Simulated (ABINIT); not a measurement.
## AgBr (Fm-3m): G0W0 with ABINIT, start to end

How does a plane-wave GW calculation on AgBr (Fm-3m) run from the first input to the gap?

Program: ABINIT 10.8.3. Level of theory: LDA and many-body steps on it, plane waves. Results are calculated unless marked as measured.

The database entry behind the starting cell differs from later determinations by our own check (about 0.6 % short of the room-temperature cell), so it need not match the best structure at ambient conditions.

## (1) Set-up

The structure is cubic, space group Fm-3m (No. 225). Conventional cell: a = 5.740 Å, b = 5.740 Å, c = 5.740 Å, α = 90.00°, β = 90.00°, γ = 90.00°. Nearest to Ag lie 6 Br at 2.87 Å. Nearest to Br lie 6 Ag at 2.87 Å. Farther neighbours and most contacts between anions are not listed.

The cell and positions come from the Crystallography Open Database and are kept as given unless a step says otherwise.

## (2) Ground state

This step: ABINIT 10.8.3; DFT, LDA, plane waves, norm-conserving pseudopotentials.

The ground-state density comes first.

Input file run.abi:

```
acell 3*1.0 Angstrom
rprim 
  -0.000000000000 2.870150000000 2.870150000000
  2.870150000000 0.000000000000 2.870150000000
  2.870150000000 2.870150000000 0.000000000000
ntypat 2
znucl 47 35
natom 2
typat 1 2
xred 
  0.000000000000 0.000000000000 0.000000000000
  0.500000000000 0.500000000000 0.500000000000
pp_dirpath "pseudos"
pseudos "Ag.upf, Br.upf"
ecut 39
ngkpt 6 6 6
nshiftk 1
shiftk 0 0 0
kptopt 1
chksymbreak 0
nband 18
occopt 1
tolvrs 1e-10
nstep 60
prtwf 0
optforces 0
optstress 0
indata_prefix "in"
outdata_prefix "out"
tmpdata_prefix "tmp"
```

The run is started by

```console
$ OMP_NUM_THREADS=1 mpirun -n 4 abinit run.abi > log
```

Numbers of over 12 decimals in the logs are rounded to 6 here.

The program printed:

```text
.Version 10.8.3 of ABINIT. v10.8.2 released Aug 2026.

 Symmetries : space group Fm -3 m (#225); Bravais cF (face-center cubic)
================================================================================
 Values of the parameters that define the memory need of the present run
     intxc =       0    ionmov =       0      iscf =       7    lmnmax =       6
     lnmax =       6     mgfft =      45  mpssoang =       3    mqgrid =    3001
     natom =       2  nloc_mem =       1    nspden =       1   nspinor =       1
    nsppol =       1      nsym =      48    n1xccc =    2501    ntypat =       2
    occopt =       1   xclevel =       1
-    mband =          18        mffmem =           1         mkmem =           4
       mpw =        3730          nfft =       91125          nkpt =          16
================================================================================
  Rough estimation (10% accuracy) of disk space for files :
================================================================================

--------------------------------------------------------------------------------
------------- Echo of variables that govern the present computation ------------
--------------------------------------------------------------------------------
 -outvars: echo values of preprocessed input variables --------
            acell      1.8897261259E+00  1.8897261259E+00  1.8897261259E+00 Bohr

      chksymbreak           0
             ecut      3.90000000E+01 Hartree
-          fftalg         312

              ixc       -1012
              kpt      0.00000000E+00  0.00000000E+00  0.00000000E+00
                       1.66666667E-01  0.00000000E+00  0.00000000E+00
                       3.33333333E-01  0.00000000E+00  0.00000000E+00
                       5.00000000E-01  0.00000000E+00  0.00000000E+00
                       1.66666667E-01  1.66666667E-01  0.00000000E+00
                       3.33333333E-01  1.66666667E-01  0.00000000E+00
                       5.00000000E-01  1.66666667E-01  0.00000000E+00
                      -3.33333333E-01  1.66666667E-01  0.00000000E+00
                      -1.66666667E-01  1.66666667E-01  0.00000000E+00
   [... 5 further rows ...]
                      -3.33333333E-01  3.33333333E-01  1.66666667E-01
                      -3.33333333E-01  5.00000000E-01  1.66666667E-01
         kptrlatt        6    0    0      0    6    0      0    0    6
          kptrlen      4.60224474E+01
P           mkmem           4
            natom           2
            nband          18
            ngfft          45      45      45
             nkpt          16
            nstep          60
             nsym          48
           ntypat           2
              occ      2.000000  2.000000  2.000000  2.000000  2.000000  2.000000
                       2.000000  2.000000  2.000000  2.000000  2.000000  2.000000
                       2.000000  0.000000  0.000000  0.000000  0.000000  0.000000
        optforces           0
        optstress           0
            prtwf           0
            rprim     -0.0000000000E+00  2.8701500000E+00  2.8701500000E+00
[...]
spgroup         225

           tolvrs      1.00000000E-10

             xred      0.0000000000E+00  0.0000000000E+00  0.0000000000E+00
[...]
znucl       47.00000   35.00000

================================================================================

 chkinp: Checking input parameters for consistency.

================================================================================
== DATASET  1 ==================================================================
-   mpi_nproc: 4, omp_nthreads: 1 (-1 if OMP is not activated)

--- !DatasetInfo
iteration_state: {dtset: 1, }
dimensions: {natom: 2, nkpt: 16, mband: 18, nsppol: 1, nspinor: 1, nspden: 1, mpw: 3730, }
cutoff_energies: {ecut:  39.0, pawecutdg:  -1.0, }
electrons: {nelect:   2.60000000E+01, charge:   0.00000000E+00, occopt:   1.00000000E+00, tsmear:   1.00000000E-02, }

 Real(R)+Recip(G) space primitive vectors, cartesian coordinates (Bohr,Bohr^-1):
 R(1)=  0.0000000  5.4237974  5.4237974  G(1)= -0.0921863  0.0921863  0.0921863
 R(2)=  5.4237974  0.0000000  5.4237974  G(2)=  0.0921863 -0.0921863  0.0921863
 R(3)=  5.4237974  5.4237974  0.0000000  G(3)=  0.0921863  0.0921863 -0.0921863
 Unit cell volume ucvol=  3.1910998E+02 bohr^3
 Angles (23,13,12)=  6.00000000E+01  6.00000000E+01  6.00000000E+01 degrees

 getcut: wavevector=  0.0000  0.0000  0.0000  ngfft=  45  45  45
         ecut(hartree)=     39.000   => boxcut(ratio)=   2.04050

--- Pseudopotential description ------------------------------------------------
- Ag Generated using ONCVPSP code by D. R. Hamann
- 47.00000  19.00000  180309                  znucl, zion, pspdat
12 -1012 2 -1 1484                            pspcod,pspxc,lmax,lloc,mmax
     nproj     2     2     2
  pspatm : epsatm=   27.75151743
         --- l  ekb(1:nproj) -->
[...]
pspatm: atomic psp has been read  and splines computed

- Br Generated using ONCVPSP code by D. R. Hamann
- 35.00000   7.00000  180309                  znucl, zion, pspdat
12 -1012 2 -1 1084                            pspcod,pspxc,lmax,lloc,mmax
     nproj     2     2     2
  pspatm : epsatm=   10.24179696
         --- l  ekb(1:nproj) -->
[...]
2    2.423121    0.400160
 pspatm: atomic psp has been read  and splines computed

   9.87826174E+02                                ecore*ucvol(ha*bohr**3)
--------------------------------------------------------------------------------

_setup2: Arith. and geom. avg. npw (full set) are    3711.736    3711.728

================================================================================

--- !BeginCycle
iteration_state: {dtset: 1, }
solver: {iscf: 7, nstep: 60, nline: 4, wfoptalg: 0, }
tolerances: {tolvrs: 1.00E-10, }

     iter   Etot(hartree)      deltaE(h)  residm     vres2
 ETOT  1  -170.53827831890    -1.705E+02 1.430E-01 8.242E+01
 ETOT  2  -170.78114844463    -2.429E-01 1.397E-02 2.837E+01
 ETOT  3  -170.78451958716    -3.371E-03 4.877E-04 7.656E-01
 ETOT  4  -170.78472347623    -2.039E-04 8.116E-04 1.855E-02
 ETOT  5  -170.78472489615    -1.420E-06 1.471E-03 1.037E-03
 ETOT  6  -170.78472497132    -7.517E-08 6.141E-05 4.692E-05
 ETOT  7  -170.78472497483    -3.510E-09 8.132E-05 7.233E-07
 ETOT  8  -170.78472497489    -5.420E-11 4.587E-05 6.351E-09
 ETOT  9  -170.78472497490    -1.455E-11 5.918E-05 1.002E-10
 ETOT 10  -170.78472497490     1.762E-12 3.568E-05 1.302E-13

 At SCF step   10       vres2   =  1.30E-13 < tolvrs=  1.00E-10 =>converged.

--- !ResultsGS
iteration_state: {dtset: 1, }
comment   : Summary of ground state results
lattice_vectors:
- [ -0.0000000,   5.4237974,   5.4237974, ]
- [  5.4237974,   0.0000000,   5.4237974, ]
- [  5.4237974,   5.4237974,   0.0000000, ]
lattice_lengths: [   7.67041,    7.67041,    7.67041, ]
lattice_angles: [ 60.000,  60.000,  60.000, ] # degrees, (23, 13, 12)
lattice_volume:   3.1910998E+02
convergence: {deltae:  1.762E-12, res2:  1.302E-13, residm:  3.568E-05, diffor:  0.000E+00, }
etotal    :  -1.70784725E+02
entropy   :   0.00000000E+00
fermie    :   1.71975809E-01
cartesian_stress_tensor: null
pressure_GPa: null
xred      :
- [  0.0000E+00,   0.0000E+00,   0.0000E+00, Ag]
- [  5.0000E-01,   5.0000E-01,   5.0000E-01, Br]
cartesian_forces: null
force_length_stats: {min: null, max: null, mean: null, }

 Integrated electronic density in atomic spheres:
 ------------------------------------------------
 Atom  Sphere_radius  Integrated_density
    1        2.00000         16.36935508
    2        2.00000          4.19445632
================================================================================

 ----iterations are completed or convergence reached----

 Mean square residual over all n,k,spin=   12.398E-08; max=  35.683E-06
 reduced coordinates (array xred) for    2 atoms
       0.000000000000      0.000000000000      0.000000000000
       0.500000000000      0.500000000000      0.500000000000
 rms dE/dt=  0.0000E+00; max dE/dt=  0.0000E+00; dE/dt below (all hartree)
    1       0.000000000000      0.000000000000      0.000000000000
    2       0.000000000000      0.000000000000      0.000000000000

 cartesian coordinates (angstrom) at end:
    1      0.000000     0.000000     0.000000
    2      2.870150     2.870150     2.870150
 length scales=  1.889726125908  1.889726125908  1.889726125908 bohr
              =  1.000000000000  1.000000000000  1.000000000000 angstroms
 prteigrs : about to open file out_EIG
 Fermi (or HOMO) energy (hartree) =   0.17198   Average Vxc (hartree)=  -0.38957
 Eigenvalues (hartree) for nkpt=  16  k points:
 kpt#   1, nband= 18, wtk=  0.00463, kpt=  0.0000  0.0000  0.0000 (reduced coord)
  -3.13572   -1.79769   -1.79769   -1.79769   -0.38450    0.06702    0.06702    0.06705
   0.06705    0.06705    0.10100    0.10100    0.10100    0.18573    0.53415    0.53415
   0.53415    0.57336
 prteigrs : prtvol=0 or 1, do not print more k-points.

--- !EnergyTerms
iteration_state     : {dtset: 1, }
comment             : Components of total free energy in Hartree
kinetic             :  5.75385411513840E+01
hartree             :  5.20312349845833E+01
xc                  : -2.81951116999544E+01
Ewald energy        : -1.00006610757867E+02
psp_core            :  3.09556657253842E+00
local_psp           : -1.55132432206060E+02
non_local_psp       : -1.15913019523193E-01
total_energy        : -1.70784724974900E+02
total_energy_eV     : -4.64728911620563E+03
band_energy         : -1.66779085142714E+01

== END DATASET(S) ==============================================================
================================================================================

 -outvars: echo values of variables after computation  --------
           etotal     -1.7078472497E+02
            nband          18
             nkpt          16
          spgroup         225
 [... the other variables as echoed above ...]

 Calculation completed.
```

It took 10 s on 4 MPI ranks of Intel Xeon Platinum 8488C (Sapphire Rapids), shared host; peak memory 0.36 GiB; 40 s of CPU time.

This step gave:

```
total energy               : -4647.2891 eV
gap                        : 0.3742 eV
k of the valence top       : 0.5, 0, 0
k of the conduction bottom : 0, 0, 0
least direct gap           : 2.306 eV
```

The gap is indirect, with the least direct gap 1.93 eV higher.

## (3) Bands along the symmetry lines

Levels along a band path, at the cheap level, show where the edges lie and whether the meshes to come will hold them.

Input file run.abi:

```
acell 3*1.0 Angstrom
rprim 
  -0.000000000000 2.870150000000 2.870150000000
  2.870150000000 0.000000000000 2.870150000000
  2.870150000000 2.870150000000 0.000000000000
ntypat 2
znucl 47 35
natom 2
typat 1 2
xred 
  0.000000000000 0.000000000000 0.000000000000
  0.500000000000 0.500000000000 0.500000000000
pp_dirpath "pseudos"
pseudos "Ag.upf, Br.upf"
ecut 39
iscf -2
irdden 1
kptopt 0
nkpt 50
kpt 
  0.00000000 0.00000000 0.00000000
  0.06250000 0.00000000 0.06250000
  0.12500000 0.00000000 0.12500000
  0.18750000 0.00000000 0.18750000
  0.25000000 0.00000000 0.25000000
  0.31250000 0.00000000 0.31250000
  0.37500000 0.00000000 0.37500000
  0.43750000 0.00000000 0.43750000
  0.50000000 0.00000000 0.50000000
  0.51562500 0.03125000 0.51562500
  0.53125000 0.06250000 0.53125000
  0.54687500 0.09375000 0.54687500
  0.56250000 0.12500000 0.56250000
  0.57812500 0.15625000 0.57812500
  0.59375000 0.18750000 0.59375000
  0.60937500 0.21875000 0.60937500
  0.62500000 0.25000000 0.62500000
  0.37500000 0.37500000 0.75000000
  0.32812500 0.32812500 0.65625000
  0.28125000 0.28125000 0.56250000
  0.23437500 0.23437500 0.46875000
  0.18750000 0.18750000 0.37500000
  0.14062500 0.14062500 0.28125000
  0.09375000 0.09375000 0.18750000
  0.04687500 0.04687500 0.09375000
  0.00000000 0.00000000 0.00000000
  0.06250000 0.06250000 0.06250000
  0.12500000 0.12500000 0.12500000
  0.18750000 0.18750000 0.18750000
  0.25000000 0.25000000 0.25000000
  0.31250000 0.31250000 0.31250000
  0.37500000 0.37500000 0.37500000
  0.43750000 0.43750000 0.43750000
  0.50000000 0.50000000 0.50000000
  0.50000000 0.46875000 0.53125000
  0.50000000 0.43750000 0.56250000
  0.50000000 0.40625000 0.59375000
  0.50000000 0.37500000 0.62500000
  0.50000000 0.34375000 0.65625000
  0.50000000 0.31250000 0.68750000
  0.50000000 0.28125000 0.71875000
  0.50000000 0.25000000 0.75000000
  0.50000000 0.21875000 0.71875000
  0.50000000 0.18750000 0.68750000
  0.50000000 0.15625000 0.65625000
  0.50000000 0.12500000 0.62500000
  0.50000000 0.09375000 0.59375000
  0.50000000 0.06250000 0.56250000
  0.50000000 0.03125000 0.53125000
  0.50000000 0.00000000 0.50000000
istwfk *1
nband 20
nbdbuf 2
tolwfr 1e-08
nstep 40
prtwf 0
prtvol 0
indata_prefix "in"
outdata_prefix "out"
tmpdata_prefix "tmp"
```

The program printed:

```text
.Version 10.8.3 of ABINIT. v10.8.2 released Aug 2026.

 Symmetries : space group Fm -3 m (#225); Bravais cF (face-center cubic)
[... echo of the input left out ...]
== DATASET  1 ==================================================================
-   mpi_nproc: 4, omp_nthreads: 1 (-1 if OMP is not activated)

--- !DatasetInfo
iteration_state: {dtset: 1, }
dimensions: {natom: 2, nkpt: 50, mband: 20, nsppol: 1, nspinor: 1, nspden: 1, mpw: 3729, }
cutoff_energies: {ecut:  39.0, pawecutdg:  -1.0, }
electrons: {nelect:   2.60000000E+01, charge:   0.00000000E+00, occopt:   1.00000000E+00, tsmear:   1.00000000E-02, }

 Real(R)+Recip(G) space primitive vectors, cartesian coordinates (Bohr,Bohr^-1):
 R(1)=  0.0000000  5.4237974  5.4237974  G(1)= -0.0921863  0.0921863  0.0921863
 R(2)=  5.4237974  0.0000000  5.4237974  G(2)=  0.0921863 -0.0921863  0.0921863
 R(3)=  5.4237974  5.4237974  0.0000000  G(3)=  0.0921863  0.0921863 -0.0921863
 Unit cell volume ucvol=  3.1910998E+02 bohr^3
 Angles (23,13,12)=  6.00000000E+01  6.00000000E+01  6.00000000E+01 degrees

 getcut: wavevector=  0.0000  0.0000  0.0000  ngfft=  45  45  45
         ecut(hartree)=     39.000   => boxcut(ratio)=   2.04050

--- Pseudopotential description ------------------------------------------------
- Ag Generated using ONCVPSP code by D. R. Hamann
- 47.00000  19.00000  180309                  znucl, zion, pspdat
12 -1012 2 -1 1484                            pspcod,pspxc,lmax,lloc,mmax
     nproj     2     2     2
  pspatm : epsatm=   27.75151743
         --- l  ekb(1:nproj) -->
             0    9.563916   -0.377404
             1    3.385278   -0.142579
             2   -1.707172   -0.417657
 pspatm: atomic psp has been read  and splines computed

- Br Generated using ONCVPSP code by D. R. Hamann
- 35.00000   7.00000  180309                  znucl, zion, pspdat
12 -1012 2 -1 1084                            pspcod,pspxc,lmax,lloc,mmax
     nproj     2     2     2
  pspatm : epsatm=   10.24179696
         --- l  ekb(1:nproj) -->
[...]
pspatm: atomic psp has been read  and splines computed

--------------------------------------------------------------------------------

================================================================================
 prteigrs : about to open file out_EIG
 Non-SCF case, kpt    1 (  0.00000  0.00000  0.00000), residuals and eigenvalues=
  8.80E-09  6.97E-10  2.48E-09  3.08E-09  4.10E-09  2.97E-09  9.29E-09  6.08E-09
  5.09E-09  9.47E-09  1.28E-09  1.82E-09  7.78E-09  3.34E-09  2.45E-09  3.99E-09
  9.08E-09  4.96E-09  6.77E-09  6.92E-09
 -3.1357E+00 -1.7977E+00 -1.7977E+00 -1.7977E+00 -3.8450E-01  6.7019E-02
  6.7019E-02  6.7048E-02  6.7048E-02  6.7048E-02  1.0100E-01  1.0100E-01
  1.0100E-01  1.8573E-01  5.3415E-01  5.3415E-01  5.3415E-01  5.7336E-01
  5.9554E-01  5.9554E-01
 Non-SCF case, kpt    2 (  0.06250  0.00000  0.06250), residuals and eigenvalues=
[...]
5.9636E-01  6.0959E-01
 Non-SCF case, kpt    3 (  0.12500  0.00000  0.12500), residuals and eigenvalues=
[...]
2.50E-09  8.93E-09  6.09E-05  3.50E-04
[...]
6.3803E-01  6.4110E-01
[...]
Non-SCF case, kpt   49 (  0.50000  0.03125  0.53125), residuals and eigenvalues=
[...]
7.1844E-01  7.2211E-01
 Non-SCF case, kpt   50 (  0.50000  0.00000  0.50000), residuals and eigenvalues=
[...]
5.6557E-02  6.6951E-02  6.6951E-02  7.3077E-02  8.2605E-02  8.2605E-02
  8.5927E-02  2.2132E-01  4.2691E-01  4.9670E-01  5.6871E-01  5.6871E-01
  7.2205E-01  7.2284E-01

--- !ResultsGS
iteration_state: {dtset: 1, }
comment   : Summary of ground state results
lattice_vectors:
- [ -0.0000000,   5.4237974,   5.4237974, ]
- [  5.4237974,   0.0000000,   5.4237974, ]
- [  5.4237974,   5.4237974,   0.0000000, ]
lattice_lengths: [   7.67041,    7.67041,    7.67041, ]
lattice_angles: [ 60.000,  60.000,  60.000, ] # degrees, (23, 13, 12)
lattice_volume:   3.1910998E+02
convergence: {deltae:  0.000E+00, res2:  0.000E+00, residm:  9.919E-09, diffor:  0.000E+00, }
etotal    :  -1.70784725E+02
entropy   :   0.00000000E+00
fermie    :   1.71975809E-01
cartesian_stress_tensor: null
pressure_GPa: null
xred      :
- [  0.0000E+00,   0.0000E+00,   0.0000E+00, Ag]
- [  5.0000E-01,   5.0000E-01,   5.0000E-01, Br]
cartesian_forces: null
force_length_stats: {min: null, max: null, mean: null, }

 Integrated electronic density in atomic spheres:
 ------------------------------------------------
 Atom  Sphere_radius  Integrated_density
[...]
================================================================================

 ----iterations are completed or convergence reached----

 Mean square residual over all n,k,spin=   46.574E-10; max=  99.187E-10
 reduced coordinates (array xred) for    2 atoms
       0.000000000000      0.000000000000      0.000000000000
       0.500000000000      0.500000000000      0.500000000000

 cartesian coordinates (angstrom) at end:
[...]
length scales=  1.889726125908  1.889726125908  1.889726125908 bohr
              =  1.000000000000  1.000000000000  1.000000000000 angstroms
 prteigrs : about to open file out_EIG
 Eigenvalues (hartree) for nkpt=  50  k points:
 kpt#   1, nband= 20, wtk=  1.00000, kpt=  0.0000  0.0000  0.0000 (reduced coord)
[...]
kpt#   2, nband= 20, wtk=  1.00000, kpt=  0.0625  0.0000  0.0625 (reduced coord)
[...]
kpt#   3, nband= 20, wtk=  1.00000, kpt=  0.1250  0.0000  0.1250 (reduced coord)
[...]
kpt#  49, nband= 20, wtk=  1.00000, kpt=  0.5000  0.0313  0.5313 (reduced coord)
[...]
0.56257    0.57017    0.71844    0.72211
 kpt#  50, nband= 20, wtk=  1.00000, kpt=  0.5000  0.0000  0.5000 (reduced coord)
  -3.13571   -1.79775   -1.79772   -1.79772   -0.36673    0.01256    0.05656    0.06695
   0.06695    0.07308    0.08261    0.08261    0.08593    0.22132    0.42691    0.49670
   0.56871    0.56871    0.72205    0.72284

== END DATASET(S) ==============================================================
================================================================================

 -outvars: echo values of variables after computation  --------
            nband          20
             nkpt          50
          spgroup         225
 [... the other variables as echoed above ...]

 Calculation completed.
```

Wall time 16 s (4 MPI ranks); peak memory 0.35 GiB; 61 s of CPU time.

Numbers from this step:

```
gap                        : 0.3742 eV
k of the valence top       : 0.5, 0.5, 0.5
k of the conduction bottom : 0, 0, 0
least direct gap           : 2.306 eV
```

The gap is 0.374 eV, as in the run before at this level.

The electronic bands at the labelled points (eV, zero at the top of the highest filled band):

```
    point  band 10  band 11  band 12  band 13  band 14  band 15  band 16  band 17
        Γ    -2.86    -1.93    -1.93    -1.93     0.37     9.86     9.86     9.86
  halfway    -2.77    -1.88    -1.88    -1.73     3.08     6.47     7.70     9.33
        X    -2.69    -2.43    -2.43    -2.34     1.34     6.94     8.84    10.80
  halfway    -2.45    -2.39    -2.19    -2.03     1.77     6.93     8.59    10.18
        U    -2.48    -2.26    -2.08    -1.23     2.74     6.67     8.05     8.99
jump to K    -2.48    -2.26    -2.08    -1.23     2.74     6.67     8.05     8.99
  halfway    -2.61    -2.12    -1.81    -0.21     3.57     6.28     7.32     7.63
        Γ    -2.86    -1.93    -1.93    -1.93     0.37     9.86     9.86     9.86
  halfway    -2.70    -2.37    -0.78    -0.78     2.64     6.97     8.07     8.07
        L    -2.54    -2.20     0.00     0.00     3.50     6.37     6.59     6.59
  halfway    -2.53    -2.25    -1.24    -0.64     4.30     5.04     7.65     7.75
        W    -2.43    -2.33    -2.33    -1.60     3.60     6.92     7.51     7.51
  halfway    -2.44    -2.43    -2.38    -1.83     2.23     7.02     8.37     8.89
        X    -2.69    -2.43    -2.43    -2.34     1.34     6.94     8.84    10.80
```

[end of part 1 of 2]

[Paths, hosts, dates, memory and timing lines, banners, echoed tables and standing remarks are left out of the program output.]

[Logs are printed without paths, hosts, clocks, repeated set-up lines and the standing remarks that a program may print on its own settings, such as how far it seeks lower states.]

[Runs of the session that timed out or met a known fault of the program may be left out.]

[Hosts, paths, dates, database ids (printed as entryN), source tags and the programs' standing remarks are cut or masked in the printed files.]

[G0W0 gaps are taken among the corrected bands and points alone; a level outside them can change the order at an edge.]

[Where the unnamed code stands beside ABINIT at settings called matched, ABINIT's density can come from a denser mesh and the files from another edition; pairs whose starting gaps differed by over 0.03 eV were left out, so agreement reads better than it is.]
